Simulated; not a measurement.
# MgB2C2 (Pnnm): V_B, q = +1, part 2 of 2

Aim: the structure, spin and electronic states of V_B in MgB2C2 (Pnnm) with charge +1. The model is a cell of 80 host atoms with 1 B taken out.

Plane-wave PAW DFT, PBEsol; relaxation and single points of a defect supercell at fixed charge in a uniform background.

So far: The structure; Geometry, PBEsol.

### 3. Levels and charges at this geometry

Level of this step: plane-wave PAW DFT, PBEsol; single point of a charged defect supercell on the structure relaxed with PBEsol.

The relaxed structure is kept and the sampling changed to a 2×2×2 shifted mesh. This run also reports how far each state near the gap is spread, and the spin density at the nuclei.

The sampling is now a 2×2×2 shifted mesh.

The input, qp1_M2.point/input.yaml:

```yaml
crystal:
  checkpoint: "../qp1_M2.relax.run"
  host: checkpoint
total_charge: 1
basis:
  ecutwfc: 420
  xc_grid: 2
hamiltonian:
  xc: pbesol
kpoints:
  mp_grid: { grid: [2, 2, 2], shift: [0.5, 0.5, 0.5] }
magnetization:
  spin_polarized: true
  initial_magnetization: 2
  spin_locking: { lock_magnetization: hard }
scf:
  occupations: { method: fermi_dirac, width: 0.01 }
  max_iter: 60
output:
  forces: true
  eigenvalues: true
  charged_corrections:
    epsilon: [10.49, 6.47, 9.37]
    static_epsilon: [15.98, 10.31, 13.23]
    defect_position: [0.423087, 0.806538, 0.5]
  eigenstates: { localisation: true }
  populations: true
  efg: {}
checkpoint:
  read: "../qp1_M2.relax.run"
  write: "../qp1_M2.point.run"
  compress: false
  write_wavefunctions: false
  write_every: 100000
```

Command:

```
$ dft run input.yaml --threads 4 --pin off --max-ram 6594MiB --backend cpu --events-out ev --progress --plain --runs-dir out
```

Numbers of over 12 decimals in the logs are rounded to 6 here.

Output:

```text
[...]
crystal.checkpoint: the structure is that of <dir>, a `relax` run, at its step 7: its result, under pbesol at a charge of 1 e; 79 atoms read, 0 with a starting moment; crystal.structure_sha256 for this input is
[...]
Crystal: 79 atoms, lattice volume = 732.606 Å³
Basis set: ecut = 420 eV, 14317 PW (Γ), exchange–correlation on 120×120×150 points (8 copies of the dense FFT grid, shifted against one another)
Bands: 270, of which v1, the nominal top of the filled ones, is band 190 counted from 1 (189 counted from 0)
Symmetry: 1 space group operations
[...]
k-points: 4 of 8 (time reversal used)
[...]
Stability of the state it starts from, as read at its close in the collinear treatment: not read negative (Ritz values of 1 − χ₀K, real part plus size of imaginary part, from 0.99 to 1.3, by its mixing steps under no symmetry); [...]
Starting moments: Σ|m| = 2 μB on 79 of 79 sites; this step starts from the density that it was given
[...]
iter 1 solved again at ethr=4.97e-5 eV; its pass at ethr=3.10e-3 eV (dr2=1.89e-1 eV) is discarded
[...]
SCF iter  14: F=-43233.201679 eV  HF=-43233.201679 eV  |F-HF|=7.42e-10  |Δ(HF+E_count)|=  9.68e-10  Δρ=2.54e-7 (↑2.54e-7 ↓1.57e-7)  dr2=1.06e-9  dr2_m=1.97e-10  M=2.000 μB ∫|m|=2.063 μB  ethr=1.00e-12  ⟨swp⟩=2.1  Hψ=3223  notcnv=0
SCF 1 converged in 14 iterations: F = -43233.201679 eV  dr2 = 1.06e-9
[...]
SCF converged after 14 iterations
[...]
Magnetization: 2.0000 μB (191.0000 up, 189.0000 down)
Absolute magnetization: 2.0659 μB (∫|ρ↑−ρ↓|, with the PAW one-centre terms)
[...]
Per-site moments (μB) at R_I (Å): [(0.00140023, 0.946705), (0.00131853, 0.949046), (0.00138342, 0.952030), [... 76 left out ...]
Free energy (F): -43233.201679 eV
[...]
Internal energy: -43233.198561 eV  (E = F + TS)
E sigma→0 (E₀):  -43233.200120 eV
Entropy (-TS):   -0.003117 eV (-0.039 meV/atom)
Fermi energy:    7.838659 (↑ 8.359520, ↓ 7.420964) eV
[...]
--- Forces (eV/Å), atoms counted from 1 ---
  atom   1  Mg    -0.01026361     0.01450713    -0.03985747
  atom   2  Mg     0.00383287    -0.03242870    -0.04135282
  [... 19 atoms left out ...]
  atom  22  Mg    -0.05738700    -0.03797295     0.02248702
  [... 4 atoms left out ...]
  atom  27  B      0.17945914     0.09296491     0.20194592
  atom  28  B      0.08430463     0.10286096     0.29968293
  [... 5 atoms left out ...]
  atom  34  C     -0.11083853     0.12370168    -0.16922893
  [... 7 atoms left out ...]
  atom  42  Mg    -0.05529240    -0.03582095    -0.01982134
  [... 1 atom left out ...]
  atom  44  Mg     0.03433558     0.00506014     0.00092441
  [... 2 atoms left out ...]
  atom  47  B      0.17791466     0.09215896    -0.19889621
  atom  48  B      0.07580729     0.09990641    -0.29582687
  [... 4 atoms left out ...]
  atom  53  C     -0.09543266     0.12495390     0.15656757
  [... 4 atoms left out ...]
  atom  58  C     -0.04811655    -0.22850073    -0.00544683
  [... 21 atoms left out ...]
  max |Σ_I F_I| component: 2.27e-5 eV/Å
--- PAW observables at the nuclei: V_zz in 10²¹ V/m², potentials from the cell's mean, atoms counted from 1 ---
  [... 42 lines on atoms farther from the defect left out ...]
  atom  22  Mg V_zz =    +1.379486   η = 0.8258   by run symmetry: allowed
            electrostatic potential = -1101.982256 V   contact ρ = 7762.717916 e/Å³   contact ρ_s (e/Å³): all electrons +0.005995, valence +0.007355
  [... 8 lines on atoms farther from the defect left out ...]
  atom  27  B  V_zz =    +2.816061   η = 0.1297   by run symmetry: allowed
[...]
atom  28  B  V_zz =    +2.908596   η = 0.3182   by run symmetry: allowed
[...]
atom  34  C  V_zz =    +3.789804   η = 0.7957   by run symmetry: allowed
[...]
atom  42  Mg V_zz =    +1.380032   η = 0.8321   by run symmetry: allowed
[...]
atom  44  Mg V_zz =    +1.671762   η = 0.5863   by run symmetry: allowed
[...]
atom  47  B  V_zz =    +2.815971   η = 0.1295   by run symmetry: allowed
[...]
atom  48  B  V_zz =    +2.907055   η = 0.3189   by run symmetry: allowed
[...]
atom  53  C  V_zz =    +3.806181   η = 0.7911   by run symmetry: allowed
[...]
atom  58  C  V_zz =    +3.657921   η = 0.3713   by run symmetry: allowed
[...]
F Makov-Payne    = n/a  (the rows are of the electrons' constant alone; dft place-levels tells what screens the charge)
[...]
--- Band table (eV; the first three rows and the last of 8) ---
[...]
[... further k-points left out ...]
--- Löwdin populations: 79 sites ---
  site symbol       q [e]    m [muB]
     0     Mg      8.3046     0.0006
     1     Mg      8.3036    -0.0000
  [... 19 atoms left out ...]
    21     Mg      8.3473    -0.0015
  [... 4 atoms left out ...]
    26      B      3.1495     0.0091
    27      B      3.1237     0.0035
  [... 5 atoms left out ...]
    33      C      4.6638     0.1425
  [... 7 atoms left out ...]
    41     Mg      8.3473    -0.0015
  [... 1 atom left out ...]
    43     Mg      8.3607     0.0006
  [... 2 atoms left out ...]
    46      B      3.1497     0.0092
    47      B      3.1238     0.0035
  [... 4 atoms left out ...]
    52      C      4.6630     0.1395
  [... 4 atoms left out ...]
    57      C      4.6795     0.5388
  [... 21 atoms left out ...]
  spilling = 0.005196 (of n_electrons = 380.000000)
```

The job ended after 2.6 min (4 threads of Arm Neoverse V2, shared host; peak memory 4 GiB).

In the SCF lines HF is the Harris–Foulkes energy and dr2 the Hartree energy of the density residual, in eV; the loop may stop once dr2 is under the threshold and the program's other checks hold. Hψ counts applications of the Hamiltonian.

Under PBEsol at a 2×2×2 shifted mesh the largest force component on this structure is 0.30 eV/Å, so it isn't at rest in these settings.

From eigenstates.tsv, first k-point; energies on the run's zero. The participation number counts the atoms that a state is spread over, of 79; bands count from 0.

| spin | band | energy (eV) | occupation | participation | largest share on | share |
| --- | --- | --- | --- | --- | --- | --- |
| down | 183 | 7.012 | 1.00 | 35.1 | C18 | 0.08 |
| down | 184 | 7.038 | 1.00 | 48.7 | C58 | 0.04 |
| down | 185 | 7.117 | 1.00 | 44.2 | C20 | 0.05 |
| down | 186 | 7.232 | 1.00 | 44.3 | C58 | 0.05 |
| down | 187 | 7.315 | 1.00 | 45.0 | C57 | 0.05 |
| down | 188 | 7.390 | 0.96 | 47.1 | C57 | 0.04 |
| down | 189 | 7.691 | 0.00 | 45.0 | C58 | 0.09 |
| down | 190 | 8.467 | 0.00 | 11.6 | C58 | 0.26 |
| down | 191 | 8.686 | 0.00 | 9.0 | C34 | 0.22 |
| down | 192 | 9.417 | 0.00 | 56.8 | B9 | 0.03 |
| down | 193 | 9.653 | 0.00 | 53.0 | B9 | 0.04 |
| up | 185 | 7.071 | 1.00 | 44.5 | C77 | 0.05 |
| up | 186 | 7.158 | 1.00 | 44.2 | C54 | 0.05 |
| up | 187 | 7.225 | 1.00 | 47.2 | C58 | 0.05 |
| up | 188 | 7.339 | 1.00 | 37.0 | C54 | 0.04 |
| up | 189 | 7.487 | 1.00 | 27.3 | C58 | 0.15 |
| up | 190 | 8.031 | 1.00 | 22.0 | C58 | 0.17 |
| up | 191 | 8.487 | 0.00 | 8.6 | C53 | 0.23 |
| up | 192 | 9.396 | 0.00 | 56.7 | B71 | 0.03 |
| up | 193 | 9.620 | 0.00 | 53.3 | B9 | 0.05 |
| up | 194 | 9.726 | 0.00 | 42.4 | B10 | 0.06 |
| up | 195 | 9.781 | 0.00 | 55.9 | B66 | 0.04 |

Löwdin populations of the atoms near the centre, and their excess over far atoms of the same element, which can also hold differences between inequivalent host sites (the log counts sites from 0):

| atom | distance from the centre (Å) | electrons | excess |
| --- | --- | --- | --- |
| C34 | 1.75 | 4.664 | 0.039 |
| C53 | 1.75 | 4.663 | 0.038 |
| C58 | 1.83 | 4.680 | 0.055 |
| Mg44 | 2.16 | 8.361 | 0.056 |
| Mg22 | 2.33 | 8.347 | 0.043 |
| Mg42 | 2.33 | 8.347 | 0.043 |
| B28 | 2.72 | 3.124 | -0.006 |
| B48 | 2.72 | 3.124 | -0.006 |

The largest moments in the atoms' spheres: C58 0.22, C34 0.06, C53 0.06, C57 0.03, C52 0.03, C33 0.03 μB.

Contact couplings A = (2/3) μ0 ge μB gN μN ρs / (2S h), for each element's most abundant magnetic isotope:

| atom | isotope | distance from the centre (Å) | contact spin density (e/Å³) | A (MHz) |
| --- | --- | --- | --- | --- |
| C58 | 13C | 1.83 | 0.321 | 26.7 |
| C34 | 13C | 1.75 | 0.199 | 16.6 |
| C53 | 13C | 1.75 | 0.196 | 16.3 |
| C52 | 13C | 4.09 | 0.108 | 9.0 |
| C33 | 13C | 4.09 | 0.108 | 9.0 |
| C40 | 13C | 4.19 | 0.0597 | 5.0 |
| C79 | 13C | 4.19 | 0.0587 | 4.9 |
| C59 | 13C | 3.14 | 0.0577 | 4.8 |
| C14 | 13C | 4.23 | 0.0510 | 4.2 |
| C73 | 13C | 4.24 | 0.0504 | 4.2 |

From the caveats of place-levels on the PBEsol run of this state at a 2×2×2 shifted mesh, each cut to its opening words:

- charge +1 (2 μB): how wide its charge is, is not read beside other atoms or cores, and a band state would take no correction
- charge +1 (2 μB): its alignment with the host at atomic sites is doubtful: the mean over the far sites moves by +0.0653 eV from their farther parts to their nearer, more than [...]
- charge +1 (2 μB): the host's ions (past the first shell or, of a walk that freed a part, those that it held) aren't shown at rest: they stand up to 0.324 Å off their sites, 3.91 [...]
- charge +1 (2 μB): its sublattices stand up to 0.0242 Å off the host's, which by the two runs' forces adds about +0.02 eV to its energy against the host's, and moves the band [...]
- charge +1 (2 μB): its displacements don't fall off away from the defect: farther atoms stand 0.026 Å off the host's places
- charge +1 (2 μB): its moments are held at its close (magnetization.spin_locking), by a field of 0.406 eV a Bohr magneton, and its energy and levels are of the state that this [...]

### 4. What came out

```json
{
 "charge": "+1",
 "total moment": "2.00 μB, locked in the input",
 "energy over the lowest state of this charge, uncorrected": "0.76 eV",
 "energy gained in the first finished relaxation of this state as set up": "5.31 eV, from the randomly displaced start",
 "largest displacement from the ideal sites": "0.33 Å",
 "atoms nearest to the centre": "C 1.75, C 1.75, C 1.83, Mg 2.16, Mg 2.33, Mg 2.33 Å",
 "states at the filling edge": "filled in part"
}
```

**Reading.** At charge +1 the cell relaxes by 5.31 eV from its start (a figure that depends in part on that start) in its first finished relaxation; after the last one (PBEsol) atoms stand up to 0.33 Å from the ideal sites. place-levels (PBEsol) holds charge +1 at 0 μB (lowest) and 2 μB (0.66 eV over the lowest), and puts (+1/0) at 0.11 eV above the valence top, with a gap of 1.27 eV. Another run of this charge, with another spin or start, lies 0.76 eV lower under PBEsol at a 2×2×2 shifted mesh, so this is not the ground state. The energy fell by 5.307 eV from the randomly displaced start; against the sites as typed, C58 ends farthest off, by 0.33 Å, once the mean shift is taken out. Under PBEsol at a 2×2×2 shifted mesh, some levels at the filling edge are filled in part, under a smearing of 0.01 eV. Under PBEsol the spin or a carrier reads as spread out; as far as it is, those hyperfine couplings shrink as the cell grows and aren't those of a centre alone. What this leaves open: the images are only 8.5 Å apart; PBEsol makes the gap too small and tends to spread out bound carriers; force components of up to 0.30 eV/Å remain in a run at the final settings.

[Logs are printed without paths, hosts, clocks, repeated set-up lines and the standing remarks that a program may print on its own settings, such as how far it seeks lower states.]

[Hosts, paths, dates, database ids (printed as entryN), source tags and the programs' standing remarks are cut or masked in the printed files.]

[A defect's name tells the site on which it was built; relaxed atoms can leave that site.]

[For some hosts the program warned that the k-mesh of the response run may be too coarse for force constants and the static dielectric constant; such warnings are not shown here.]
